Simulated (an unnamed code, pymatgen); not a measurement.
# LaB6: is the PBE cell converged?

A determination of LaB6 (Kristallografiya 31 803 1986; from the Crystallography Open Database) has the symmetry Pm-3m by its coordinates and, in the standard setting, a = 4.1570 Å; the temperature isn't stated. No second independent entry passed a screen for date, conditions and known doubts. An edge of 4.157 Å at 300 K is reported in arxiv:2008.00057. The calculations give a static lattice, without the thermal and zero-point expansion that the measured cell holds, so a cell somewhat smaller than measured can be the better one. Before PBE is judged against this, how far do numerical settings move its result?

Main program and level: unnamed code; plane-wave DFT, scalar-relativistic, without spin-orbit coupling; levels PBE and LDA-D4, program as each step says.

## (1) Set-up

The structure is cubic, space group Pm-3m (No. 221). Conventional cell: a = 4.157 Å, b = 4.157 Å, c = 4.157 Å, α = 90.00°, β = 90.00°, γ = 90.00°. Nearest to La lie 24 B at 3.05 Å. Nearest to B lie 6 B at 1.65 to 2.51 Å and 4 La at 3.05 Å. Farther neighbours are not listed.

Coordinates:

```cif
data_structure
_symmetry_space_group_name_H-M 'Pm-3m'
_symmetry_Int_Tables_number 221
_cell_length_a 4.1571
_cell_length_b 4.1571
_cell_length_c 4.1571
_cell_angle_alpha 90.000
_cell_angle_beta 90.000
_cell_angle_gamma 90.000
_cell_volume 71.84
loop_
_atom_site_label
_atom_site_type_symbol
_atom_site_symmetry_multiplicity
_atom_site_Wyckoff_symbol
_atom_site_fract_x
_atom_site_fract_y
_atom_site_fract_z
_atom_site_occupancy
La1 La 1 a 0.00000 0.00000 0.00000 1
B1 B 6 f 0.19853 0.50000 0.50000 1
```

## (2) PBE, the base run

The work starts with PBE at the base settings of this series. The cutoff is 420 eV.

The input, input.yaml:

```yaml
crystal:
  lattice:
    - [4.15706, 0.0, 0.0]
    - [0.0, 4.15706, 0.0]
    - [0.0, 0.0, 4.15706]
  atoms:
    - { symbol: La, position: [0.0, 0.0, 0.0] }
    - { symbol: B, position: [0.19853, 0.5, 0.5] }
    - { symbol: B, position: [0.5, 0.19853, 0.5] }
    - { symbol: B, position: [0.80147, 0.5, 0.5] }
    - { symbol: B, position: [0.5, 0.80147, 0.5] }
    - { symbol: B, position: [0.5, 0.5, 0.19853] }
    - { symbol: B, position: [0.5, 0.5, 0.80147] }
kpoints:
  mp_grid: { grid: [8, 8, 8] }
scf:
  occupations: { method: fermi_dirac, width: 0.05 }
hamiltonian:
  xc: pbe
  pseudopotentials: { kind: paw, paw: { folder: soft_1 } }
relax:
  f_tol: 0.01
  max_steps: 60
  cell: { stress_tol: 0.02 }
output:
  forces: true
  stress: true
  write_density: true
  write_potential: true
  elf: true
  volumetric_format: npy
```

On the command line:

```
$ dft run input.yaml --threads 4 --pin off --max-ram 10240MiB --backend cpu --events-out ev --progress --plain --runs-dir out
```

Numbers of over 12 decimals in the logs are rounded to 6 here.

Output:

```text
Engine: dft, x86_64-unknown-linux-gnu
Pseudopotentials: kind: paw
Pseudopotential: La, paw, valence charge 11, recommended cutoff 420 eV (normal), soft_1/La.paw
Pseudopotential: B, paw, valence charge 3, recommended cutoff 420 eV (normal), soft_1/B.paw
Functional definition: PBE
  parameter kappa = 0.804
  parameter beta = 0.066725
  exchange = pbe_x(kappa = kappa, mu = beta*pi^2/3)
  correlation = pbe_c(beta = beta)
Crystal: 7 atoms, lattice volume = 71.839 Å³
Basis set: ecut = 420 eV, 1365 PW (Γ), exchange–correlation on 60×60×60 points (8 copies of the dense FFT grid, shifted against one another)
Bands: 22, of which v1, the nominal top of the filled ones, is band 15 counted from 1 (14 counted from 0)
Symmetry: 48 space group operations
Space group: Pm-3m (ITA 221), of the structure as read, at distance tolerance 4.2e-5 Å
k-points: 35 of 512
Non-local potential: La, projectors of the file, l = 0: 3, l = 1: 2, l = 2: 2, l = 3: 3
Non-local potential: B, projectors of the file, l = 0: 2, l = 1: 2, l = 2: 1
PAW form: soft (Blöchl's): semilocal exchange-correlation on the pseudo side does not see the compensation charge
PAW one-centre angular grid: La, 590 points (default); XC on 64 Gauss nodes
PAW one-centre angular grid: B, 110 points (default); XC on 64 Gauss nodes
Initial density: superposition of atomic densities (chi_scale 0.1, normalization cell, long waves kept (reshape's long-wave potential 0.00 eV rms))
Initial wavefunctions: pseudopotential atomic-orbital guess
Functional: x = pbe(κ = 0.804, μ = 0.219515), c = pbe(β = 0.066725)
SCF iter   1: F=—  HF=-7192.037030 eV  |F-HF|=—  |Δ(HF+E_count)|=         —  Δρ=7.09e-2  dr2=7.19e0  ethr=3.10e-3  ⟨swp⟩=5.8  Hψ=3852  notcnv=0
preconditioner: auto → Kerker (q_TF=auto, 2.345 Å⁻¹)  [metal: Δε(μ)=0.080 eV  Ē_g=11.864 eV  σ=0.050 eV  W_gap=0.38  n_scr=18 (ndim 8)  ℏωp=22.8 eV  f_vac=0.000  D(μ)=1.36/eV (n_scr^D=6)]
SCF iter   2: F=—  HF=-7190.521473 eV  |F-HF|=—  |Δ(HF+E_count)|=    1.52e0  Δρ=4.05e-2  dr2=2.55e0  ethr=3.10e-3  ⟨swp⟩=3.3  Hψ=1735  notcnv=0  defer=41
SCF iter   3: F=—  HF=-7189.727347 eV  |F-HF|=—  |Δ(HF+E_count)|=   7.94e-1  Δρ=5.97e-3  dr2=2.10e-2  ethr=3.10e-3  ⟨swp⟩=4.4  Hψ=1796  notcnv=0  defer=40
SCF iter   4: F=—  HF=-7189.729623 eV  |F-HF|=—  |Δ(HF+E_count)|=   2.28e-3  Δρ=2.70e-3  dr2=1.02e-2  ethr=7.24e-5  ⟨swp⟩=3.3  Hψ=1970  notcnv=0  defer=42
SCF iter   5: F=—  HF=-7189.727252 eV  |F-HF|=—  |Δ(HF+E_count)|=   2.37e-3  Δρ=9.28e-4  dr2=8.74e-4  ethr=3.50e-5  ⟨swp⟩=3.5  Hψ=1438  notcnv=0  defer=42
SCF iter   6: F=—  HF=-7189.727318 eV  |F-HF|=—  |Δ(HF+E_count)|=   6.61e-5  Δρ=1.25e-4  dr2=9.98e-6  ethr=3.01e-6  ⟨swp⟩=3.0  Hψ=1435  notcnv=0  defer=42
SCF iter   7: F=—  HF=-7189.727266 eV  |F-HF|=—  |Δ(HF+E_count)|=   5.16e-5  Δρ=3.26e-5  dr2=1.57e-6  ethr=3.44e-8  ⟨swp⟩=2.0  Hψ=1230  notcnv=0  defer=41
SCF iter   8: F=-7189.727266 eV  HF=-7189.727266 eV  |F-HF|=5.21e-9  |Δ(HF+E_count)|=   1.44e-7  Δρ=4.35e-6  dr2=1.88e-8  ethr=3.45e-10  ⟨swp⟩=6.3  Hψ=4651  notcnv=0
SCF 1 converged in 8 iterations: F = -7189.727266 eV  dr2 = 1.88e-8
  greatest PAW one-centre occupation: 0.969 electrons in one spin orbital (limit 2), on the La atom at site 0 (counted from 0), in its partial waves of l = 0
relax step   1: F+E_penalty+E_count = -7189.72726584 eV  Δ(F+E_penalty+E_count) = +0.000e0 eV  max|allowed force component| = 3.410e-1 eV/Å  Δτ_max = 0.0000 Å  P = -0.559 GPa  Ω = 71.839 Å³  (8 SCF iters, dr2 threshold 1.00e-7 eV, accepted)
[...]
relax step   2: F+E_penalty+E_count = -7189.73123750 eV  Δ(F+E_penalty+E_count) = -3.972e-3 eV  max|allowed force component| = 1.841e-1 eV/Å  Δτ_max = 0.0025 Å  P = -0.454 GPa  Ω = 71.837 Å³  energy of the carried Pulay correction = +1.669e-6 eV  (4 SCF iters, dr2 threshold 7.00e-7 eV, accepted)
[...]
relax step   3: F+E_penalty+E_count = -7189.73316092 eV  Δ(F+E_penalty+E_count) = -1.923e-3 eV  max|allowed force component| = 1.039e-3 eV/Å  Δτ_max = 0.0028 Å  P = +0.167 GPa  Ω = 71.638 Å³  energy of the carried Pulay correction = +1.954e-4 eV  (5 SCF iters, dr2 threshold 7.00e-7 eV, accepted)
[...]
relax step   4: F+E_penalty+E_count = -7189.73310094 eV  Δ(F+E_penalty+E_count) = +5.998e-5 eV  max|allowed force component| = 3.918e-3 eV/Å  Δτ_max = 0.0001 Å  P = -0.057 GPa  Ω = 71.730 Å³  energy of the carried Pulay correction = +1.053e-4 eV  (4 SCF iters, dr2 threshold 7.00e-8 eV, accepted)
[...]
relax step   5: F+E_penalty+E_count = -7189.73312999 eV  Δ(F+E_penalty+E_count) = -2.905e-5 eV  max|allowed force component| = 1.264e-4 eV/Å  Δτ_max = 0.0001 Å  P = -0.001 GPa  Ω = 71.706 Å³  energy of the carried Pulay correction = +1.291e-4 eV  (3 SCF iters, dr2 threshold 8.00e-9 eV, accepted)
[...]
relax step   6: F+E_penalty+E_count = -7189.73297933 eV  Δ(F+E_penalty+E_count) = +1.507e-4 eV  max|allowed force component| = 4.893e-5 eV/Å  Δτ_max = 0.0000 Å  P = -0.002 GPa  Ω = 71.706 Å³  stress off target by 1.52e-3 GPa  SCF on the basis re-selected at this cell (its energy is not comparable with the rows above)  (5 SCF iters)
basis re-selected at this cell: Δ(F+E_penalty+E_count) = +1.507e-4 eV, ΔP = -0.001 GPa vs the last step (what re-selecting the basis moved, of the pressure what is left beyond the Pulay correction that the steps carried, after the strain that the cell walked since its last selection, with what the two solves' SCF thresholds leave and, on support functions, any second-order correction that the steps lacked; it is no m [...]
SCF converged after 5 iterations
Free energy (F): -7189.732979 eV
Harris-Foulkes:  -7189.732979 eV  (|F-HF|=6.37e-12)
Internal energy: -7189.726411 eV  (E = F + TS)
E sigma→0 (E₀):  -7189.729695 eV
Entropy (-TS):   -0.006568 eV (-0.938 meV/atom)
Fermi energy:    12.023926 eV
--- Per-component energies (eV) ---
  E_band       = 47.022100
  E_kinetic    = 488.490611
  E_local      = -352.094596  (includes V_loc(G=0)·N_el)
  E_nonlocal   = 136.106764
  E_hartree    = 122.302821
  E_xc         = -342.056483
  E_vxc        = -379.683104  (∫ρ·V_xc dr)
  E_paw        = -5887.131721  (= ΣΔE_a)
  E_vpaw       = -90.403252  (= ΣTr[D̂ρ^β])
  E_aug_tail   = 0.000036  (compensation charges beyond the density's cutoff)
  E_ewald      = -1355.343843
  E_smearing   = -0.006568  (= −TS)
  E_closure    = 0.000000  (closes the sum)
  Σ components = -7189.732979   (vs F -7189.732979, Δ=0.00e0)
--- Forces (eV/Å), atoms counted from 1 ---
  atom   1  La    -0.00000000     0.00000000     0.00000000
  atom   2  B      0.00004893     0.00000000    -0.00000000
  atom   3  B     -0.00000000     0.00004893    -0.00000000
  atom   4  B     -0.00004893    -0.00000000     0.00000000
  atom   5  B      0.00000000    -0.00004893     0.00000000
  atom   6  B     -0.00000000    -0.00000000     0.00004893
  atom   7  B      0.00000000     0.00000000    -0.00004893
  max |Σ_I F_I| component: 6.94e-18 eV/Å
--- Stress (GPa, compression-positive) ---
       -0.001521       0.000000      -0.000000
        0.000000      -0.001521      -0.000000
       -0.000000      -0.000000      -0.001521
  P = ⅓ Tr σ = -0.0015 GPa (-0.015 kbar)
--- Band table (eV; the first three rows and the last of 35) ---
  k-point 0: bands = [... 11 lower, 10.2263, 10.2263, 10.2263, 12.2832, 12.2832, 12.2832, 13.5983, 13.5983, ... 3 higher]
  k-point 1: bands = [... 11 lower, 9.8082, 9.8082, 10.2755, 11.6120, 12.7434, 12.7434, 13.6185, 13.8735, ... 3 higher]
  k-point 2: bands = [... 11 lower, 9.1844, 9.1844, 10.4018, 10.6334, 13.3344, 13.3344, 13.6148, 13.9464, ... 3 higher]
  k-point 34: bands = [... 11 lower, 9.6909, 9.6909, 9.6909, 13.5020, 13.7791, 13.7791, 13.7791, 13.7939, ... 3 higher]
--- Relaxed structure (5 steps of the walk, 5 accepted, 1 SCFs on fresh bases) ---
  F+E_penalty+E_count = -7189.73297933 eV   max|allowed force component| = 4.893e-5 eV/Å   (the final SCF, on the basis selected at the relaxed cell)
  cell:  # Å, volume = 71.7059 Å³
    - [4.154495, 0, 0]
    - [0, 4.154495, 0]
    - [0, 0, 4.154495]
  atoms:
    - { symbol: La, position: [0, 0, 0] }
    - { symbol: B, position: [0.199823, 0.5, 0.5] }
    - { symbol: B, position: [0.5, 0.199823, 0.5] }
    - { symbol: B, position: [0.800177, 0.5, 0.5] }
    - { symbol: B, position: [0.5, 0.800177, 0.5] }
    - { symbol: B, position: [0.5, 0.5, 0.199823] }
    - { symbol: B, position: [0.5, 0.5, 0.800177] }
```

Wall time 6.7 s (4 threads of Intel Xeon Platinum 8375C at 2.90GHz (Ice Lake), shared host); peak memory 0.53 GiB; 20 s of CPU time.

Relaxation path:

```csv
step,energy less that of the first step (eV),largest force component (eV/Å),pressure (GPa),volume (Å³)
1,0.0000,0.3410,-0.56,71.84
2,-0.0040,0.1841,-0.45,71.84
3,-0.0059,0.0010,0.17,71.64
4,-0.0058,0.0039,-0.06,71.73
5,-0.0059,0.0001,0.00,71.71
6*,-0.0057,0.0000,0.00,71.71
```

Relaxation steps marked * repeat the geometry before them on a plane-wave basis chosen anew for their cell, so energy and pressure can jump there.

Forces are held to the 48 operations that the run works with; a distortion that breaks them can't arise in this run.

```csv
"conventional cell, symmetrised",before,after,change
a (Å),4.157,4.154,-0.1 %
b (Å),4.157,4.154,-0.1 %
c (Å),4.157,4.154,-0.1 %
volume (Å³/atom),10.26,10.24,-0.2 %
```

The relaxed structure:

```xyz
7
Lattice="4.1545 0.0000 0.0000 0.0000 4.1545 0.0000 0.0000 0.0000 4.1545" Properties=species:S:1:pos:R:3 pbc="T T T"
La    0.0000    0.0000    0.0000
B     0.8302    2.0772    2.0772
B     2.0772    0.8302    2.0772
B     3.3243    2.0772    2.0772
B     2.0772    3.3243    2.0772
B     2.0772    2.0772    0.8302
B     2.0772    2.0772    3.3243
```

Conventional cell: a = 4.1545 Å (-0.06 %); volume 10.244 Å³ an atom.

PBE: volume error -0.2 %.

## (3) PBE, k-mesh 6×6×6

This run takes the base input with another k-mesh, to see whether the cell has converged in Brillouin-zone sampling.

input.yaml, as its differences from that of step 2:

```diff
@@ -14,3 +14,3 @@
 kpoints:
-  mp_grid: { grid: [8, 8, 8] }
+  mp_grid: { grid: [6, 6, 6] }
 scf:
@@ -27,5 +27 @@
   stress: true
-  write_density: true
-  write_potential: true
-  elf: true
-  volumetric_format: npy
```

Output:

```text
[...]
Crystal: 7 atoms, lattice volume = 71.839 Å³
Basis set: ecut = 420 eV, 1365 PW (Γ), exchange–correlation on 60×60×60 points (8 copies of the dense FFT grid, shifted against one another)
Bands: 22, of which v1, the nominal top of the filled ones, is band 15 counted from 1 (14 counted from 0)
Symmetry: 48 space group operations
[...]
k-points: 20 of 216
[...]
- [4.154677, 0, 0]
    - [0, 4.154677, 0.0]
    - [0, 0.0, 4.154677]
  atoms:
    - { symbol: La, position: [0, 1.038582059643575e-19, 0] }
    - { symbol: B, position: [0.199769, 0.500000, 0.500000] }
    - { symbol: B, position: [0.500000, 0.199769, 0.500000] }
    - { symbol: B, position: [0.800231, 0.500000, 0.500000] }
    - { symbol: B, position: [0.500000, 0.800231, 0.500000] }
    - { symbol: B, position: [0.500000, 0.500000, 0.199769] }
    - { symbol: B, position: [0.500000, 0.500000, 0.800231] }
[key lines of the parts left out:]
SCF converged after 5 iterations
Free energy (F): -7189.722596 eV
Fermi energy:    12.105243 eV
P = ⅓ Tr σ = -0.0012 GPa (-0.012 kbar)
```

Wall time 2.6 s (4 threads); peak memory 0.51 GiB.

Conventional cell: a = 4.1547 Å (-0.06 %); volume 10.245 Å³ an atom.

PBE, k-mesh 6×6×6: volume error -0.2 %, against -0.2 % for PBE; the edges move by 0.00 % at most.

## (4) PBE, cutoff 600 eV

This run takes the base input with another plane-wave cutoff. Stress converges more slowly with the basis than energy does, so cells feel a low cutoff first.

input.yaml, as its differences from that of step 3:

```diff
@@ -14,3 +14,3 @@
 kpoints:
-  mp_grid: { grid: [6, 6, 6] }
+  mp_grid: { grid: [8, 8, 8] }
 scf:
@@ -27 +27,3 @@
   stress: true
+basis:
+  ecutwfc: 600
```

Output:

```text
[...]
Crystal: 7 atoms, lattice volume = 71.839 Å³
Basis set: ecut = 600 eV, 2373 PW (Γ), exchange–correlation on 72×72×72 points (8 copies of the dense FFT grid, shifted against one another)
Bands: 22, of which v1, the nominal top of the filled ones, is band 15 counted from 1 (14 counted from 0)
Symmetry: 48 space group operations
[...]
k-points: 35 of 512
[...]
cell:  # Å, volume = 71.7007 Å³
    - [4.154395, 0, 0.0]
    - [0, 4.154395, 0]
    - [0, 0, 4.154395]
  atoms:
    - { symbol: La, position: [0, 0, 0] }
    - { symbol: B, position: [0.199828, 0.5, 0.5] }
    - { symbol: B, position: [0.5, 0.199828, 0.5] }
    - { symbol: B, position: [0.800172, 0.5, 0.5] }
    - { symbol: B, position: [0.5, 0.800172, 0.5] }
    - { symbol: B, position: [0.5, 0.5, 0.199828] }
    - { symbol: B, position: [0.5, 0.5, 0.800172] }
[key lines of the parts left out:]
SCF converged after 4 iterations
Free energy (F): -7189.738815 eV
Fermi energy:    12.024842 eV
P = ⅓ Tr σ = -0.0004 GPa (-0.004 kbar)
```

Wall time 6.5 s (4 threads); peak memory 0.59 GiB; 24 s of CPU time.

Conventional cell: a = 4.1544 Å (-0.06 %); volume 10.243 Å³ an atom.

PBE, cutoff 600 eV: volume error -0.2 %, against -0.2 % for PBE; the edges move by 0.00 % at most.

## (5) PBE, k-mesh 10×10×10

This run takes the base input with another k-mesh, to see whether the cell has converged in Brillouin-zone sampling.

input.yaml, as its differences from that of step 4:

```diff
@@ -14,3 +14,3 @@
 kpoints:
-  mp_grid: { grid: [8, 8, 8] }
+  mp_grid: { grid: [10, 10, 10] }
 scf:
@@ -27,3 +27 @@
   stress: true
-basis:
-  ecutwfc: 600
```

Output:

```text
[...]
Crystal: 7 atoms, lattice volume = 71.839 Å³
Basis set: ecut = 420 eV, 1365 PW (Γ), exchange–correlation on 60×60×60 points (8 copies of the dense FFT grid, shifted against one another)
Bands: 22, of which v1, the nominal top of the filled ones, is band 15 counted from 1 (14 counted from 0)
Symmetry: 48 space group operations
[...]
k-points: 56 of 1000
[...]
- [4.154807, 0, 0]
    - [0, 4.154807, 0]
    - [0, 0, 4.154807]
  atoms:
    - { symbol: La, position: [0, 0, 0] }
    - { symbol: B, position: [0.199819, 0.500000, 0.500000] }
    - { symbol: B, position: [0.500000, 0.199819, 0.500000] }
    - { symbol: B, position: [0.800181, 0.500000, 0.500000] }
    - { symbol: B, position: [0.500000, 0.800181, 0.500000] }
    - { symbol: B, position: [0.500000, 0.500000, 0.199819] }
    - { symbol: B, position: [0.500000, 0.500000, 0.800181] }
[key lines of the parts left out:]
SCF converged after 4 iterations
Free energy (F): -7189.724739 eV
Fermi energy:    12.070304 eV
P = ⅓ Tr σ = -0.0009 GPa (-0.009 kbar)
```

The job ended after 7.1 s (4 threads; peak memory 0.55 GiB; 25 s of CPU time).

Conventional cell: a = 4.1548 Å (-0.05 %); volume 10.246 Å³ an atom.

PBE, k-mesh 10×10×10: volume error -0.2 %, against -0.2 % for PBE; the edges move by 0.01 % at most.

## (6) PBE, norm-conserving

Norm-conserving potentials replace PAW as a check on the core treatment; they need a much higher cutoff.

input.yaml, as its differences from that of step 5:

```diff
@@ -14,3 +14,3 @@
 kpoints:
-  mp_grid: { grid: [10, 10, 10] }
+  mp_grid: { grid: [8, 8, 8] }
 scf:
@@ -19,3 +19,3 @@
   xc: pbe
-  pseudopotentials: { kind: paw, paw: { folder: soft_1 } }
+  pseudopotentials: { kind: nc }
 relax:
```

Output:

```text
[...]
Crystal: 7 atoms, lattice volume = 71.839 Å³
Basis set: ecut = 1496.626244 eV, 9435 PW (Γ), exchange–correlation on 108×108×108 points (8 copies of the dense FFT grid, shifted against one another)
Bands: 22, of which v1, the nominal top of the filled ones, is band 15 counted from 1 (14 counted from 0)
Symmetry: 48 space group operations
[...]
k-points: 35 of 512
[...]
- [4.154423, 0, 0]
    - [0, 4.154423, 0.0]
    - [0, 0.0, 4.154423]
  atoms:
    - { symbol: La, position: [0, 0, 0] }
    - { symbol: B, position: [0.199942, 0.500000, 0.500000] }
    - { symbol: B, position: [0.500000, 0.199942, 0.500000] }
    - { symbol: B, position: [0.800058, 0.500000, 0.500000] }
    - { symbol: B, position: [0.500000, 0.800058, 0.500000] }
    - { symbol: B, position: [0.500000, 0.500000, 0.199942] }
    - { symbol: B, position: [0.500000, 0.500000, 0.800058] }
[key lines of the parts left out:]
SCF converged after 4 iterations
Free energy (F): -1444.952661 eV
Fermi energy:    12.150179 eV
P = ⅓ Tr σ = -0.0001 GPa (-0.001 kbar)
```

Wall time 21 s (4 threads); peak memory 0.81 GiB; 83 s of CPU time.

Conventional cell: a = 4.1544 Å (-0.06 %); volume 10.243 Å³ an atom.

PBE, norm-conserving: volume error -0.2 %, against -0.2 % for PBE; the edges move by 0.00 % at most.

[end of part 1 of 2]

[Logs are printed without paths, hosts, clocks, repeated set-up lines and the standing remarks that a program may print on its own settings, such as how far it seeks lower states.]

[Hosts, paths, dates, database ids (printed as entryN), source tags and the programs' standing remarks are cut or masked in the printed files.]

[Quantum ESPRESSO's closing line is left out.]
